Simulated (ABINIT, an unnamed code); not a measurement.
An input for ABINIT 10.8.3 (HCl (Imm2)):

```
acell 3*1.0 Angstrom
rprim 
  -2.125369000000 2.874181000000 2.171904000000
  2.125369000000 -2.874181000000 2.171904000000
  2.125369000000 2.874181000000 -2.171904000000
ntypat 2
znucl 1 17
natom 2
typat 1 2
xred 
  0.686524000000 0.686524000000 0.000000000000
  0.981476000000 0.981476000000 0.000000000000
pp_dirpath "pseudos"
pseudos "H.upf, Cl.upf"
ecut 31
ngkpt 4 4 4
nshiftk 1
shiftk 0 0 0
kptopt 1
chksymbreak 0
istwfk *1
occopt 1
irdwfk 1
optdriver 3
nband 162
ecuteps 8
inclvkb 2
awtr 1
symchi 1
indata_prefix "in"
outdata_prefix "out"
tmpdata_prefix "tmp"
```

```sh
OMP_NUM_THREADS=1 mpirun -n 4 abinit run.abi > log
```

Q: How long will it take on 4 MPI ranks of Intel Xeon Platinum 8488C (Sapphire Rapids), shared host, and how much memory?

It took 3.2 min; on shared hardware allow 96 s to 6.4 min. Peak host memory was 4.9 GiB.

[Paths, hosts, dates, memory and timing lines, banners, echoed tables and standing remarks are left out of the program output.]

[Logs are printed without paths, hosts, clocks, repeated set-up lines and the standing remarks that a program may print on its own settings, such as how far it seeks lower states.]

[Runs of the session that timed out or met a known fault of the program may be left out.]

[Hosts, paths, dates, database ids (printed as entryN), source tags and the programs' standing remarks are cut or masked in the printed files.]

[G0W0 gaps are taken among the corrected bands and points alone; a level outside them can change the order at an edge.]

[Where the unnamed code stands beside ABINIT at settings called matched, ABINIT's density can come from a denser mesh and the files from another edition; pairs whose starting gaps differed by over 0.03 eV were left out, so agreement reads better than it is.]
